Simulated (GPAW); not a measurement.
## Cost against accuracy in the optics of MnAgCl3 (model structure)

Settings are changed, step by step, from a base run on MnAgCl3 (model structure). The cell was made here by substitution or stacking, whether or not such a phase is known. It was built so: All F replaced by Cl and Zn replaced by Mn in the Pm-3m structure of ZnAgF3. The cell given below was relaxed beforehand with the unnamed code.

Method: DFT, PBE, plane-wave PAW (GPAW data sets), scalar-relativistic, RPA, optical limit, in GPAW 26.7.0.

Most raw output is cut from this account.

**1. The structure**

Symmetry: Pm-3m, No. 221, cubic system. The conventional cell has a = 4.961 Å, b = 4.961 Å, c = 4.961 Å, α = 90.00°, β = 90.00°, γ = 90.00°. Ag has 12 Cl at 3.51 Å nearest. Nearest to Mn lie 6 Cl at 2.48 Å. Nearest to Cl lie 2 Mn at 2.48 Å. All F replaced by Cl and Zn replaced by Mn in the Pm-3m structure of ZnAgF3. Farther neighbours and most contacts between anions are not listed.

Coordinates:

```cif
data_structure
_symmetry_space_group_name_H-M 'P 1'
_symmetry_Int_Tables_number 1
_cell_length_a 4.9606
_cell_length_b 4.9606
_cell_length_c 4.9606
_cell_angle_alpha 90.000
_cell_angle_beta 90.000
_cell_angle_gamma 90.000
_cell_volume 122.07
loop_
_atom_site_label
_atom_site_type_symbol
_atom_site_fract_x
_atom_site_fract_y
_atom_site_fract_z
_atom_site_occupancy
Ag1 Ag 0.00000 0.00000 0.00000 1
Mn2 Mn 0.50000 0.50000 0.50000 1
Cl3 Cl 0.50000 0.00000 0.50000 1
Cl4 Cl 0.00000 0.50000 0.50000 1
Cl5 Cl 0.50000 0.50000 0.00000 1
```

**2. Ground state**

First the ground state: is it a metal or has it a gap?

This step: DFT, PBE, plane-wave PAW (GPAW data sets), scalar-relativistic, ground state (GPAW 26.7.0).

File gs.py:

```python
from ase import Atoms
from ase.dft.bandgap import bandgap
from gpaw import GPAW, PW, FermiDirac

atoms = Atoms(['Ag', 'Mn', 'Cl', 'Cl', 'Cl'],
              cell=[[4.96061564, 0.00000000, 0.00000000],
                    [0.00000000, 4.96061564, 0.00000000],
                    [0.00000000, 0.00000000, 4.96061564]],
              scaled_positions=[[1.00000000, 0.00000000, 0.00000000],
                                [0.50000000, 0.50000000, 0.50000000],
                                [0.50000000, 1.00000000, 0.50000000],
                                [0.00000000, 0.50000000, 0.50000000],
                                [0.50000000, 0.50000000, 0.00000000]],
              pbc=[True, True, True])
atoms.set_initial_magnetic_moments([0.0, 4.0, 0.0, 0.0, 0.0])
atoms.calc = GPAW(mode=PW(400), xc='PBE', kpts={'size': (5, 5, 5), 'gamma': True},
                  occupations=FermiDirac(0.05), maxiter=150, txt='gs.txt')
print('energy (eV)', atoms.get_potential_energy())
print('Fermi level (eV)', atoms.calc.get_fermi_level())
print('valence electrons', atoms.calc.get_number_of_electrons())
print('gap (eV)', bandgap(atoms.calc, output=None)[0])
print('direct gap (eV)', bandgap(atoms.calc, direct=True, output=None)[0])
print('moments', atoms.get_magnetic_moments().round(3).tolist())
atoms.calc.write('gs.gpw')
```

Command:

```bash
> OMP_NUM_THREADS=1 python gs.py
```

It took 28 s on 1 thread of Arm Neoverse V2, shared host; peak memory 0.19 GiB.

Read-outs, printed or worked out from the files:

* energy: -20.63 eV
* Fermi energy: 3.554 eV
* electrons: 53
* site moments: 0.006, 4.327, 0.046, 0.046, 0.046 μB

There are states at the Fermi level within the smearing, so the occupations stay smeared and the carriers get a Drude term.

**3. Bands for the response**

At the fixed density, many empty bands are solved on the mesh of the response, since the spectrum sums over them.

This step: DFT, PBE, plane-wave PAW (GPAW data sets), scalar-relativistic, bands at fixed density (GPAW 26.7.0).

File nscf.py:

```python
from ase.dft.bandgap import bandgap
from gpaw import GPAW, FermiDirac

calc = GPAW('gs.gpw').fixed_density(kpts={'size': (8, 8, 8), 'gamma': True}, nbands=52, convergence={'bands': 46},
                                    occupations=FermiDirac(0.05), txt='nscf.txt')
print('gap (eV)', bandgap(calc, output=None)[0])
print('direct gap (eV)', bandgap(calc, direct=True, output=None)[0])
calc.write('full.gpw', mode='all')
```

Command:

```bash
> OMP_NUM_THREADS=1 python nscf.py
```

Elapsed: 2.7 min, on 1 thread; peak memory 0.33 GiB.

**4. Dielectric function, RPA**

Local fields let the induced charge screen the field inside the cell, which as a rule lowers ε, most along directions where the density is uneven.

This step: DFT, PBE, plane-wave PAW (GPAW data sets), scalar-relativistic, RPA, optical limit (GPAW 26.7.0).

File df.py:

```python
from gpaw.response.df import DielectricFunction

df = DielectricFunction('full.gpw', frequencies={'type': 'nonlinear', 'domega0': 0.03, 'omega2': 8},
                        ecut=30,
                        eta=0.1,
                        nbands=46,
                        rate=0.05,
                        txt='df.txt')
for direction in ['x']:
    df.get_dielectric_function(xc='RPA', direction=direction, filename=f'df_{direction}.csv')
```

Command:

```bash
> OMP_NUM_THREADS=1 python df.py
```

Run time: 28 s. Hardware: 1 thread; peak memory 0.34 GiB.

This step gave:

| Item | Value |
| --- | --- |
| centre of weight of the strongest loss peak in the window | 0.9336 eV |

The Im ε, E ∥ x has structure finer than the step of the table below, so its rows give means over 0.5 eV, whole bins alone (the curve runs from 0.305 to 10.9 eV). Peaks (eV: height): 4.24: 3.19, 4.70: 3.11, 5.37: 3.50, 6.87: 3.25, 10.52: 2.26.

Sum at mesh points, not converged in k. Table of Im ε, E ∥ x by photon energy; means over each step:

```tsv
photon energy (eV)	Im ε, E ∥ x
1.0	0.545
1.5	0.197
2.0	0.258
2.5	0.518
3.0	1.37
3.5	1.87
4.0	2.64
4.5	2.90
5.0	2.75
5.5	2.91
6.0	1.94
6.5	2.68
7.0	3.10
7.5	2.85
8.0	2.53
8.5	2.64
9.0	2.04
9.5	1.85
10.0	2.01
10.5	2.10
```

**5. Carrier damping, 0.4 eV**

The carriers' scattering rate is a typed number in the Drude term.

df.py: that of step 4 with these lines changed.

```diff
@@ -6,3 +6,3 @@
                         nbands=46,
-                        rate=0.05,
+                        rate=0.4,
                         txt='df.txt')
```

Command:

```bash
> OMP_NUM_THREADS=1 python df.py
```

The job ended after 28 s (1 thread; peak memory 0.34 GiB).

The runs together. The Im ε by photon energy; read off at these points:

```tsv
photon energy (eV)	base run	carrier damping, 0.4 eV
0.500	3.12	-
0.750	0.929	-
1.000	0.523	-
1.250	0.290	1.18
1.500	0.178	0.726
1.750	0.181	0.541
2.000	0.270	0.518
2.250	0.312	0.489
2.500	0.504	0.635
2.750	0.855	0.954
3.000	1.25	1.33
3.250	2.01	2.07
3.500	1.82	1.87
3.750	1.99	2.03
4.000	2.68	2.71
4.250	3.19	3.21
4.500	2.69	2.71
4.700	3.11	3.13
4.750	3.06	3.08
5.000	2.78	2.80
5.250	2.99	3.01
5.367	3.50	3.51
5.500	3.06	3.07
5.750	2.11	2.12
6.000	1.88	1.89
6.250	2.17	2.18
6.500	2.96	2.96
6.750	2.76	2.76
6.875	3.25	3.26
7.000	3.10	3.11
7.250	3.09	3.10
7.500	2.83	2.83
7.750	2.64	2.65
8.000	2.47	2.48
8.250	2.54	2.54
8.500	2.76	2.77
8.750	2.47	2.47
9.000	1.97	1.97
9.250	1.80	1.81
9.500	1.84	1.84
9.750	1.92	1.92
10.000	2.00	2.00
10.250	2.02	2.02
10.500	2.24	2.25
10.750	1.88	1.88
```

The most distinct maxima of the Im ε (base run) lie at 4.24, 4.70, 5.37, 6.87 and 10.52 eV, the highest at 5.37 eV. 

**6. Another setting tried**

In this try the input is made faulty on purpose, to show what that does.

File df.py:

```python
from gpaw.response.df import DielectricFunction

df = DielectricFunction('full.gpw', frequencies={'type': 'nonlinear', 'domega0': 0.03, 'omega2': 8},
                        ecut=1,
                        eta=0.1,
                        nbands=46,
                        rate=0.05,
                        txt='df.txt')
for direction in ['x']:
    df.get_dielectric_function(xc='RPA', direction=direction, filename=f'df_{direction}.csv')
```

Command:

```bash
> OMP_NUM_THREADS=1 python df.py
```

It took 31 s on 1 thread; peak memory 0.32 GiB.

The run finished. A setting was moved off its sound value on purpose, so it serves as a test and not as the result.

The fault put into the input: a local-field cutoff so low that hardly any G vector is left.

The base run's input doesn't have this fault.

The Im ε has structure finer than the step of the table below, so its rows give means over 0.25 eV, whole bins alone (the curve runs from 0.305 to 10.9 eV). Peaks (eV: height): sound run 4.245: 3.19, 4.700: 3.11, 5.367: 3.50, 6.875: 3.25, 10.519: 2.26; this run 4.200: 3.71, 5.367: 3.87, 6.875: 3.64, 8.454: 3.74, 10.448: 3.36.

The runs together. Table of Im ε by photon energy; means over each step:

```tsv
photon energy (eV)	sound run	this run
0.50	3.65	3.65
0.75	0.996	0.997
1.00	0.530	0.534
1.25	0.292	0.297
1.50	0.182	0.187
1.75	0.184	0.189
2.00	0.267	0.271
2.25	0.323	0.346
2.50	0.503	0.549
2.75	0.848	0.919
3.00	1.30	1.41
3.25	1.94	2.07
3.50	1.81	1.96
3.75	1.99	2.30
4.00	2.66	3.15
4.25	3.10	3.56
4.50	2.76	3.04
4.75	2.92	3.14
5.00	2.72	3.00
5.25	3.04	3.39
5.50	3.03	3.24
5.75	2.12	2.27
6.00	1.88	2.08
6.25	2.22	2.54
6.50	2.84	3.13
6.75	2.84	3.17
7.00	3.14	3.50
7.25	3.07	3.46
7.50	2.84	3.28
7.75	2.67	3.23
8.00	2.50	3.20
8.25	2.56	3.37
8.50	2.71	3.59
8.75	2.45	3.12
9.00	2.00	2.48
9.25	1.81	2.33
9.50	1.84	2.42
9.75	1.93	2.49
10.00	2.01	2.67
10.25	2.03	2.94
10.50	2.18	3.22
10.75	1.90	2.71
```

**7. Coarser mesh, 4×4×4**

A change of the response mesh tests the sum over the zone.

This step: DFT, PBE, plane-wave PAW (GPAW data sets), scalar-relativistic, bands at fixed density (GPAW 26.7.0).

nscf.py: that of step 3 with these lines changed.

```diff
@@ -3,3 +3,3 @@
 
-calc = GPAW('gs.gpw').fixed_density(kpts={'size': (8, 8, 8), 'gamma': True}, nbands=52, convergence={'bands': 46},
+calc = GPAW('gs.gpw').fixed_density(kpts={'size': (4, 4, 4), 'gamma': True}, nbands=52, convergence={'bands': 46},
                                     occupations=FermiDirac(0.05), txt='nscf.txt')
```

Command:

```bash
> OMP_NUM_THREADS=1 python nscf.py
```

The job ended after 55 s (1 thread; peak memory 0.22 GiB).

**8. Dielectric function on the coarser mesh, 4×4×4**

The spectrum is a sum over the zone, so the mesh is the first thing to converge.

This step: DFT, PBE, plane-wave PAW (GPAW data sets), scalar-relativistic, RPA, optical limit (GPAW 26.7.0).

df.py: that of step 6 with these lines changed.

```diff
@@ -3,3 +3,3 @@
 df = DielectricFunction('full.gpw', frequencies={'type': 'nonlinear', 'domega0': 0.03, 'omega2': 8},
-                        ecut=1,
+                        ecut=30,
                         eta=0.1,
```

Command:

```bash
> OMP_NUM_THREADS=1 python df.py
```

It took 11 s on 1 thread; peak memory 0.33 GiB.

The sum runs over mesh points 0.32 Å⁻¹ apart with no interpolation, so peaks are partly noise of the mesh, and the Drude plasma energy, a sum over the Fermi surface, isn't converged.

The Im ε has structure finer than the step of the table below, so its rows give means over 0.25 eV, whole bins alone (the curve runs from 0.305 to 10.9 eV). Peaks (eV: height): base run 4.245: 3.19, 4.700: 3.11, 5.367: 3.50, 6.875: 3.25, 10.519: 2.26; dielectric function on the coarser mesh, 4×4×4 4.245: 3.53, 4.654: 3.43, 5.029: 2.98, 6.441: 2.73, 6.875: 3.34, 7.381: 3.54, 8.578: 2.70.

The runs together. The Im ε by photon energy; means over each step:

```tsv
photon energy (eV)	base run	dielectric function on the coarser mesh, 4×4×4
0.50	3.65	0.0679
0.75	0.996	0.0334
1.00	0.530	0.0314
1.25	0.292	0.0373
1.50	0.182	0.0527
1.75	0.184	0.112
2.00	0.267	0.175
2.25	0.323	0.184
2.50	0.503	0.453
2.75	0.848	0.803
3.00	1.30	1.76
3.25	1.94	1.93
3.50	1.81	1.85
3.75	1.99	1.99
4.00	2.66	2.36
4.25	3.10	3.36
4.50	2.76	3.07
4.75	2.92	2.93
5.00	2.72	2.66
5.25	3.04	2.14
5.50	3.03	2.35
5.75	2.12	2.24
6.00	1.88	1.78
6.25	2.22	2.25
6.50	2.84	2.37
6.75	2.84	2.54
7.00	3.14	3.11
7.25	3.07	3.17
7.50	2.84	3.26
7.75	2.67	2.99
8.00	2.50	2.65
8.25	2.56	2.25
8.50	2.71	2.60
8.75	2.45	2.44
9.00	2.00	1.88
9.25	1.81	1.84
9.50	1.84	1.76
9.75	1.93	1.71
10.00	2.01	1.91
10.25	2.03	2.48
10.50	2.18	1.96
10.75	1.90	1.77
```

**9. What came out**

```yaml
centre_of_weight_of_the_strongest_loss_peak_in_the_window_first_axis: 0.934 eV
```

What this shows: The carriers' damping of 0.05 eV is typed, not computed; it shapes the response at the lowest energies. The magnetic state comes from one start and need not be the lowest. The curves end at 11 eV, about where the summed bands run out. In this version of GPAW the matrix elements of the optical limit are incomplete, which can lower ε − 1 by up to a tenth where first-row anions or d states rule, and shift it by more in d metals. GPAW's carrier term has the form −ωp²/(ω + i·rate)², which damps like twice the rate and fails at low energy, so the curves leave the lowest energies out. In the base run the sum runs over mesh points 0.16 Å⁻¹ apart with no interpolation, so peaks are partly noise of the mesh, and the Drude plasma energy, a sum over the Fermi surface, isn't converged.

[Machine, clock and banner lines and Python warnings are left out of the logs.]

[Logs are printed without paths, hosts, clocks, repeated set-up lines and the standing remarks that a program may print on its own settings, such as how far it seeks lower states.]

[Hosts, paths, dates, database ids (printed as entryN), source tags and the programs' standing remarks are cut or masked in the printed files.]
